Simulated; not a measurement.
## ZrVF6: paramagnetic NMR shifts

How far does V shift the 19F and 91Zr resonances of ZrVF6 at 298 K?

Program: an electronic-structure code. Level of theory: DFT, PBEsol+U, plane-wave PAW, default files (PAW set soft_2), collinear spin, scalar-relativistic. Results are calculated unless marked as measured.

**1. Set-up**

The structure is cubic, space group Fm-3m (No. 225). Conventional cell: a = 8.121 Å, b = 8.121 Å, c = 8.121 Å, α = 90.00°, β = 90.00°, γ = 90.00°. Nearest to Zr lie 6 F at 2.00 Å. Nearest to V lie 6 F at 2.06 Å. Nearest to F lie 1 Zr at 2.00 Å and 1 V at 2.06 Å. Farther neighbours and most contacts between anions are not listed.

The cell is an entry of the Crystallography Open Database; it need not be the form that is stable at ambient conditions. The run's cell holds 16 atoms, a multiple of the primitive cell, so that one ion can be reversed against another. The atoms were relaxed beforehand at this level of theory at fixed cell, with all moments parallel.

**2. The ferromagnetic state**

With all V moments parallel, the spin density at each nucleus is that of the fully magnetised paramagnet. A Hubbard U holds the open shell closer to the ion than the plain functional does, which changes how much spin reaches the ligands.

File input.yaml:

```yaml
crystal:
  lattice:
    - [0.0, 8.121, 8.121]
    - [4.0605, 0.0, 4.0605]
    - [4.0605, 4.0605, 0.0]
  atoms:
    - { symbol: Zr, position: [0.0, 0.0, 0.0] }
    - { symbol: Zr, position: [0.5, 0.0, 0.0] }
    - { symbol: V, position: [0.25, 0.5, 0.5], spin: 3.0 }
    - { symbol: V, position: [0.75, 0.5, 0.5], spin: 3.0 }
    - { symbol: F, position: [0.3767449466, 0.7534901626, 0.2465099722] }
    - { symbol: F, position: [0.8767449466, 0.7534901626, 0.2465099722] }
    - { symbol: F, position: [0.1232550534, 0.2465098374, 0.7534900278] }
    - { symbol: F, position: [0.6232550534, 0.2465098374, 0.7534900278] }
    - { symbol: F, position: [0.3767449466, 0.2465099722, 0.2465099722] }
    - { symbol: F, position: [0.8767449466, 0.2465099722, 0.2465099722] }
    - { symbol: F, position: [0.3767449466, 0.2465099722, 0.7534901626] }
    - { symbol: F, position: [0.8767449466, 0.2465099722, 0.7534901626] }
    - { symbol: F, position: [0.1232550534, 0.7534900278, 0.7534900278] }
    - { symbol: F, position: [0.6232550534, 0.7534900278, 0.7534900278] }
    - { symbol: F, position: [0.1232550534, 0.7534900278, 0.2465098374] }
    - { symbol: F, position: [0.6232550534, 0.7534900278, 0.2465098374] }
magnetization:
  spin_polarized: true
kpoints:
  mp_grid: { grid: [5, 5, 5] }
scf:
  lower_state_search: "off"
  occupations: { method: fermi_dirac, width: 0.02 }
hamiltonian:
  xc: pbesol
  hubbard: [{ species: V, l: d, u_eff: 3.25 }]
output:
  efg:
    contact_densities: true
    quadrupole_moments_barn: { Zr: -0.176, V: -0.052 }
  forces: false
  write_density: true
  write_potential: true
  elf: true
  volumetric_format: npy
```

Started as:

```console
$ dft run input.yaml --threads 4 --pin off --max-ram 8192MiB --backend cpu --events-out ev --progress --plain --runs-dir out
```

Numbers of over 12 decimals in the logs are rounded to 6 here.

What it wrote:

```text
[a pick of lines, long numbers rounded; other set-up, energy and force rows are left out]
Functional definition: PBEsol
Crystal: 16 atoms, lattice volume = 267.793 Å³
Basis set: ecut = 420 eV, 5293 PW (Γ)
Symmetry: 24 space group operations
Magnetic group: BNS 225.116 (UNI 1618), of the structure as read, at distance tolerance 6.4e-5 Å
k-points: 19 of 125
Functional: x = pbesol(κ = 0.804, μ = 0.123457), c = pbesol(β = 0.046)
SCF iter   1: F=—  HF=-23663.774451 eV  |F-HF|=—  |Δ(HF+E_count)|=         —  Δρ=1.15e-1 (↑1.15e-1 ↓6.50e-2)  dr2=9.17e1  dr2_m=2.17e0  M=6.008 μB ∫|m|=7.851 μB  β_m=0.30  ethr=3.10e-3  ⟨swp⟩=5.8  Hψ=11157  notcnv=0  defer=118
preconditioner: auto → none  [metal: Δε(μ)=0.003 eV  Ē_g=11.270 eV  σ=0.020 eV  W_gap=0.04  n_scr=60 (ndim 8)  ℏωp=22.9 eV  f_vac=0.214  D(μ)=10.72/eV (n_scr^D=98)  sad-step TF]
SCF iter   2: F=—  HF=-23650.270154 eV  |F-HF|=—  |Δ(HF+E_count)|=    1.35e1  Δρ=3.47e-2 (↑3.47e-2 ↓1.99e-2)  dr2=9.90e0  dr2_m=3.88e-1  M=6.000 μB ∫|m|=6.686 μB  β_m=0.30  ethr=3.10e-3  ⟨swp⟩=3.0  Hψ=7008  notcnv=0  defer=417
preconditioner: auto → Resta (q_TF=auto, 2.431 Å⁻¹)  ε∞=4.1  [insulator: Δε(μ)=1.253 eV  Ē_g=13.054 eV  σ=0.020 eV  W_gap=1.00  n_scr=60 (ndim 8)  ℏωp=22.9 eV  f_vac=0.216  D(μ)=0.00/eV (n_scr^D=0)  ε∞_Penn≈4.1]
SCF iter   3: F=—  HF=-23649.373908 eV  |F-HF|=—  |Δ(HF+E_count)|=   8.96e-1  Δρ=2.11e-2 (↑2.11e-2 ↓1.27e-2)  dr2=3.54e0  dr2_m=2.07e-1  M=6.000 μB ∫|m|=6.437 μB  β_m=0.30  ethr=3.10e-3  ⟨swp⟩=3.0  Hψ=4366  notcnv=0  defer=531
SCF iter   4: F=—  HF=-23648.991732 eV  |F-HF|=—  |Δ(HF+E_count)|=   3.82e-1  Δρ=1.59e-2 (↑1.59e-2 ↓8.21e-3)  dr2=6.11e-1  dr2_m=1.90e-1  M=6.000 μB ∫|m|=6.274 μB  β_m=0.30  ethr=2.64e-3  ⟨swp⟩=3.4  Hψ=6703  notcnv=0  defer=402
SCF iter   5: F=—  HF=-23649.355052 eV  |F-HF|=—  |Δ(HF+E_count)|=   3.63e-1  Δρ=6.48e-3 (↑6.48e-3 ↓5.25e-3)  dr2=1.08e-1  dr2_m=6.73e-2  M=6.000 μB ∫|m|=6.264 μB  β_m=0.30  ethr=4.56e-4  ⟨swp⟩=2.4  Hψ=6329  notcnv=0  defer=394
SCF iter   6: F=—  HF=-23649.576233 eV  |F-HF|=—  |Δ(HF+E_count)|=   2.21e-1  Δρ=5.07e-3 (↑5.07e-3 ↓3.81e-3)  dr2=7.54e-2  dr2_m=3.80e-2  M=6.000 μB ∫|m|=6.240 μB  β_m=0.65  ethr=8.03e-5  ⟨swp⟩=2.2  Hψ=3079  notcnv=0  defer=395
SCF iter   7: F=—  HF=-23649.847123 eV  |F-HF|=—  |Δ(HF+E_count)|=   2.71e-1  Δρ=9.48e-4 (↑7.72e-4 ↓9.48e-4)  dr2=9.25e-3  dr2_m=1.95e-4  M=6.000 μB ∫|m|=6.178 μB  β_m=0.69  ethr=5.63e-5  ⟨swp⟩=3.1  Hψ=5861  notcnv=0  defer=395
SCF iter   8: F=—  HF=-23649.855762 eV  |F-HF|=—  |Δ(HF+E_count)|=   8.64e-3  Δρ=4.57e-4 (↑4.57e-4 ↓3.48e-4)  dr2=3.68e-3  dr2_m=4.12e-5  M=6.000 μB ∫|m|=6.174 μB  β_m=0.85  ethr=6.90e-6  ⟨swp⟩=2.0  Hψ=4867  notcnv=0  defer=450
SCF iter   9: F=—  HF=-23649.862913 eV  |F-HF|=—  |Δ(HF+E_count)|=   7.15e-3  Δρ=2.63e-4 (↑2.63e-4 ↓1.86e-4)  dr2=4.10e-4  dr2_m=1.01e-5  M=6.000 μB ∫|m|=6.170 μB  β_m=0.77  ethr=2.75e-6  ⟨swp⟩=2.3  Hψ=4434  notcnv=0  defer=450
SCF iter  10: F=—  HF=-23649.863117 eV  |F-HF|=—  |Δ(HF+E_count)|=   2.03e-4  Δρ=7.47e-5 (↑6.80e-5 ↓7.47e-5)  dr2=3.29e-5  dr2_m=4.31e-6  M=6.000 μB ∫|m|=6.170 μB  β_m=0.75  ethr=3.06e-7  ⟨swp⟩=2.1  Hψ=5324  notcnv=0  defer=450
SCF iter  11: F=—  HF=-23649.863504 eV  |F-HF|=—  |Δ(HF+E_count)|=   3.88e-4  Δρ=2.27e-5 (↑1.91e-5 ↓2.27e-5)  dr2=1.98e-6  dr2_m=6.07e-7  M=6.000 μB ∫|m|=6.170 μB  β_m=0.87  ethr=2.45e-8  ⟨swp⟩=2.1  Hψ=5403  notcnv=0  defer=450
SCF iter  12: F=—  HF=-23649.863509 eV  |F-HF|=—  |Δ(HF+E_count)|=   4.96e-6  Δρ=3.73e-6 (↑3.73e-6 ↓3.19e-6)  dr2=1.10e-7  dr2_m=1.16e-8  M=6.000 μB ∫|m|=6.171 μB  β_m=0.94  ethr=1.48e-9  ⟨swp⟩=2.0  Hψ=4156  notcnv=0  defer=450
SCF iter  13: F=-23649.863510 eV  HF=-23649.863510 eV  |F-HF|=1.50e-8  |Δ(HF+E_count)|=   2.69e-7  Δρ=1.20e-6 (↑1.20e-6 ↓7.70e-7)  dr2=9.17e-9  dr2_m=2.91e-10  M=6.000 μB ∫|m|=6.171 μB  ethr=7.46e-11  ⟨swp⟩=9.4  Hψ=10653  notcnv=0
SCF 1 converged in 13 iterations: F = -23649.863510 eV  dr2 = 9.17e-9
SCF converged after 13 iterations
Magnetization: 6.0000 μB (70.0000 up, 64.0000 down)
Absolute magnetization: 6.1739 μB (∫|ρ↑−ρ↓|, with the PAW one-centre terms)
Per-site moments (μB) at R_I (Å): [(0.021843, 0.825787), (0.021843, 0.825787), (2.218781, 0.849169), (2.218781, 0.849169), (0.00288828, 0.825787), (0.00288828, 0.825787), (0.00288828, 0.825787), (0.00288828, 0.825787), (0.00288828, 0.825787), (0.00288828, 0.825787), (0.00288828, 0.825787), (0.00288828, 0.825787), (0.00288828, 0.825787), (0.00288828, 0.825787), (0.00288828, 0.825787), (0.00288828, 0.825787)]
Free energy (F): -23649.863510 eV
Fermi energy:    5.497998 eV
--- PAW observables at the nuclei: V_zz in 10²¹ V/m², potentials from the cell's mean, atoms counted from 1 ---
  atom   1  Zr V_zz =    +0.000118   η = 0.0000   by run symmetry: allowed   C_q = -0.0005 MHz
            electrostatic potential = -5915.863770 V   contact ρ = 489720.768742 e/Å³   contact ρ_s (e/Å³): all electrons -0.402505, valence -0.353693
  atom   2  Zr V_zz =    +0.000118   η = 0.0000   by run symmetry: allowed   C_q = -0.0005 MHz
            electrostatic potential = -5915.863770 V   contact ρ = 489720.768742 e/Å³   contact ρ_s (e/Å³): all electrons -0.402505, valence -0.353693
  atom   3  V  V_zz =    +0.000330   η = 0.0000   by run symmetry: allowed   C_q = -0.0004 MHz
            electrostatic potential = -2686.129038 V   contact ρ = 65822.698996 e/Å³   contact ρ_s (e/Å³): all electrons -3.000051, valence +1.515543
  atom   4  V  V_zz =    +0.000330   η = 0.0000   by run symmetry: allowed   C_q = -0.0004 MHz
            electrostatic potential = -2686.129038 V   contact ρ = 65822.698996 e/Å³   contact ρ_s (e/Å³): all electrons -3.000051, valence +1.515543
  atom   5  F  V_zz =    +6.726566   η = 0.0001   by run symmetry: allowed
            electrostatic potential = -733.874350 V   contact ρ = 3108.895375 e/Å³   contact ρ_s (e/Å³): all electrons -0.102386, valence -0.104441
  atom   6  F  V_zz =    +6.726566   η = 0.0001   by run symmetry: allowed
            electrostatic potential = -733.874350 V   contact ρ = 3108.895375 e/Å³   contact ρ_s (e/Å³): all electrons -0.102386, valence -0.104441
  atom   7  F  V_zz =    +6.726566   η = 0.0001   by run symmetry: allowed
            electrostatic potential = -733.874350 V   contact ρ = 3108.895375 e/Å³   contact ρ_s (e/Å³): all electrons -0.102386, valence -0.104441
  atom   8  F  V_zz =    +6.726566   η = 0.0001   by run symmetry: allowed
            electrostatic potential = -733.874350 V   contact ρ = 3108.895375 e/Å³   contact ρ_s (e/Å³): all electrons -0.102386, valence -0.104441
  atom   9  F  V_zz =    +6.726566   η = 0.0001   by run symmetry: allowed
            electrostatic potential = -733.874350 V   contact ρ = 3108.895375 e/Å³   contact ρ_s (e/Å³): all electrons -0.102386, valence -0.104441
  atom  10  F  V_zz =    +6.726566   η = 0.0001   by run symmetry: allowed
            electrostatic potential = -733.874350 V   contact ρ = 3108.895375 e/Å³   contact ρ_s (e/Å³): all electrons -0.102386, valence -0.104441
  atom  11  F  V_zz =    +6.726566   η = 0.0001   by run symmetry: allowed
            electrostatic potential = -733.874350 V   contact ρ = 3108.895375 e/Å³   contact ρ_s (e/Å³): all electrons -0.102386, valence -0.104441
  atom  12  F  V_zz =    +6.726566   η = 0.0001   by run symmetry: allowed
            electrostatic potential = -733.874350 V   contact ρ = 3108.895375 e/Å³   contact ρ_s (e/Å³): all electrons -0.102386, valence -0.104441
  atom  13  F  V_zz =    +6.726566   η = 0.0001   by run symmetry: allowed
            electrostatic potential = -733.874350 V   contact ρ = 3108.895375 e/Å³   contact ρ_s (e/Å³): all electrons -0.102386, valence -0.104441
  atom  14  F  V_zz =    +6.726566   η = 0.0001   by run symmetry: allowed
            electrostatic potential = -733.874350 V   contact ρ = 3108.895375 e/Å³   contact ρ_s (e/Å³): all electrons -0.102386, valence -0.104441
  atom  15  F  V_zz =    +6.726566   η = 0.0001   by run symmetry: allowed
            electrostatic potential = -733.874350 V   contact ρ = 3108.895375 e/Å³   contact ρ_s (e/Å³): all electrons -0.102386, valence -0.104441
  atom  16  F  V_zz =    +6.726566   η = 0.0001   by run symmetry: allowed
            electrostatic potential = -733.874350 V   contact ρ = 3108.895375 e/Å³   contact ρ_s (e/Å³): all electrons -0.102386, valence -0.104441
--- Band table (eV; the first three rows and the last of 38) ---
  k-point 0 ↑: bands = ["-59.3276", "-59.3276", "-45.8379", "-45.8379", "-33.3701", "-33.3701", "-33.3701", "-33.3700", "-33.3700", "-33.3700", "-24.5583", "-24.5428", "-24.5428", "-24.5423", "-24.5423", "-24.5423", "-20.0411", "-19.8329", "-19.8329", "-19.8211", "-19.8211", "-19.8184", "-19.0981", "-18.8794", "-18.8794", "-18.8703", "-18.8703", "-18.8703", "-3.3896", "-3.3094", "-3.3094", "-3.1384", "-3.1384", "-2.6 [...]
  k-point 1 ↑: bands = ["-59.3276", "-59.3276", "-45.8379", "-45.8376", "-33.3700", "-33.3700", "-33.3700", "-33.3700", "-33.3700", "-33.3700", "-24.5535", "-24.5478", "-24.5435", "-24.5431", "-24.5425", "-24.5425", "-19.9750", "-19.9062", "-19.8289", "-19.8289", "-19.8238", "-19.8189", "-19.0089", "-18.9381", "-18.8779", "-18.8772", "-18.8734", "-18.8734", "-3.4827", "-3.2541", "-3.2541", "-3.2233", "-3.2055", "-2.7 [...]
  k-point 2 ↑: bands = ["-59.3276", "-59.3276", "-45.8379", "-45.8372", "-33.3701", "-33.3701", "-33.3701", "-33.3700", "-33.3700", "-33.3700", "-24.5567", "-24.5459", "-24.5443", "-24.5436", "-24.5427", "-24.5427", "-20.0169", "-19.8452", "-19.8280", "-19.8223", "-19.8223", "-19.8192", "-19.0708", "-18.8922", "-18.8785", "-18.8785", "-18.8756", "-18.8738", "-3.8166", "-3.3015", "-3.1564", "-3.1564", "-2.8280", "-2.8 [...]
  k-point 18 ↓: bands = ["-56.6918", "-56.6918", "-45.8077", "-45.8075", "-30.7767", "-30.7766", "-30.7765", "-30.7765", "-30.7764", "-30.7764", "-24.5178", "-24.5169", "-24.5098", "-24.5098", "-24.5095", "-24.5090", "-19.9273", "-19.9153", "-19.8139", "-19.8057", "-19.8040", "-19.7977", "-18.9595", "-18.9459", "-18.8611", "-18.8591", "-18.8541", "-18.8522", "-3.5471", "-3.3968", "-3.2002", "-3.1526", "-2.7163", "-2. [...]
Occupation matrices written to <dir>
```

It took 39 s on 4 threads of Arm Neoverse N1, shared host; peak memory 1.4 GiB; 2.4 min of CPU time.

The cell holds 6.00 μB on 2 V, so S = 1.50. The contact field is B = (2μ₀/3) μB ρ_s, 7.769 T for 1 e/Å³, and A_iso = γB/(2πS) sums over all ions. The valence part leaves out the polarisation of the shells that the files keep in the core (H has none; for Li and Na most or all inner electrons count as valence):

```
site  atom  atoms in cell                     links to V  field (T)  valence part (T)  A_iso (MHz)
   F     5             12        bonded to 1 V at 2.06 Å     -0.795            -0.811        -21.3
  Zr     1              2  6 V through links of 180° (6)      -3.13             -2.75         8.29
```

Spin density in the ac plane at fractional y = 0.247, with atoms of F within 0.2 Å of it.

Ten even steps from '_' (-2.33 × 1e-2 e/Å³) to '@' (9.32 × 1e-2 e/Å³), each cell a mean:
```
::::::::::::::::::::::::::::::::::::::::::::::::::::::::::::::::
::::::::::::::::::::::::::::::::::::::::::::::::::::::::::::::::
::::::::::..::::::::..--::::::::::::::::::..::::::::..--::::::::
::::::::..__::----::..__::::::::::::::::..__::----::..__::::::::
::::::--..__::==++==::____--::::::::::--..__::==++==::____--::::
::::::::::..::==##%%++::....::::::::::::::..::==##%%++::....::::
::::::::..::::--##@@%%==::::::::::::::::..::::--##@@%%==::::::::
::::::::::::::--++####++--::::::::::::::::::::--++####++--::::::
::::..::::::::::----====--::::::::::..::::::::::----====--::::::
::::::..::::::::::::::::::::::::::::::..::::::::::::::::::::::::
::::::..::::::::::::..____..::::::::::..::::::::::::..____..::::
::::::::..::::::::..::....::::::::::::::..::::::::..::....::::::
::......::....::::::::--::::::::::......::....::::::::--::::::::
::::::..::::::..::::::::::::::::::::::..::::::..::::::::::::::::
::::::..::::::::::::::::::::::::::::::..::::::::::::::::::::::::
::::::::::::::::::::::::::::::::::::::::::::::::::::::::::::::::
```
Columns run along a (11.5 Å), rows up along c (5.7 Å). Atoms in or near the plane, at fractional coordinates: F at (0.12, 0.75), F at (0.62, 0.75), F at (0.38, 0.25), F at (0.88, 0.25), F at (0.38, 0.75), F at (0.88, 0.75).

**3. Spin flips**

Above the ordering point the moments are not free: their couplings set the Weiss constant, which scales every shift. Reversing one ion measures these couplings, and shows at once how much of each shift that ion sends.

Edit input.yaml of step 2 so:

```diff
@@ -8,4 +8,4 @@
     - { symbol: Zr, position: [0.5, 0.0, 0.0] }
-    - { symbol: V, position: [0.25, 0.5, 0.5], spin: 3.0 }
-    - { symbol: V, position: [0.75, 0.5, 0.5], spin: 3.0 }
+    - { symbol: V, position: [0.25, 0.5, 0.5], spin: -2.2 }
+    - { symbol: V, position: [0.75, 0.5, 0.5], spin: 2.2 }
     - { symbol: F, position: [0.3767449466, 0.7534901626, 0.2465099722] }
@@ -37,5 +37 @@
   forces: false
-  write_density: true
-  write_potential: true
-  elf: true
-  volumetric_format: npy
```

What it wrote:

```text
[a pick of lines, long numbers rounded; other set-up, energy and force rows are left out]
[...]
atom   1  Zr V_zz =    +0.003704   η = 0.0000   by run symmetry: allowed   C_q = -0.0158 MHz
[...]
atom   2  Zr V_zz =    +0.003704   η = 0.0000   by run symmetry: allowed   C_q = -0.0158 MHz
[...]
atom   3  V  V_zz =    +0.004616   η = 0.0000   by run symmetry: allowed   C_q = -0.0058 MHz
[...]
atom   4  V  V_zz =    +0.004616   η = 0.0000   by run symmetry: allowed   C_q = -0.0058 MHz
[...]
atom   5  F  V_zz =    +6.723687   η = 0.0000   by run symmetry: allowed
[...]
atom   6  F  V_zz =    +6.723687   η = 0.0000   by run symmetry: allowed
[...]
atom   7  F  V_zz =    +6.723687   η = 0.0000   by run symmetry: allowed
[...]
atom   8  F  V_zz =    +6.723687   η = 0.0000   by run symmetry: allowed
[...]
atom   9  F  V_zz =    +6.723687   η = 0.0000   by run symmetry: allowed
[...]
atom  10  F  V_zz =    +6.723687   η = 0.0000   by run symmetry: allowed
[...]
atom  11  F  V_zz =    +6.723687   η = 0.0000   by run symmetry: allowed
[...]
atom  12  F  V_zz =    +6.723687   η = 0.0000   by run symmetry: allowed
[...]
atom  13  F  V_zz =    +6.723687   η = 0.0000   by run symmetry: allowed
[...]
atom  14  F  V_zz =    +6.723687   η = 0.0000   by run symmetry: allowed
[...]
atom  15  F  V_zz =    +6.723687   η = 0.0000   by run symmetry: allowed
[...]
atom  16  F  V_zz =    +6.723687   η = 0.0000   by run symmetry: allowed
[...]
Occupation matrices written to <dir>
```

Run time: 24 s. Hardware: 4 threads; peak memory 1.4 GiB; 91 s of CPU time.

(Continued in part 2 of 2.)

[Logs are printed without paths, hosts, clocks, repeated set-up lines and the standing remarks that a program may print on its own settings, such as how far it seeks lower states.]

[Hosts, paths, dates, database ids (printed as entryN), source tags and the programs' standing remarks are cut or masked in the printed files.]
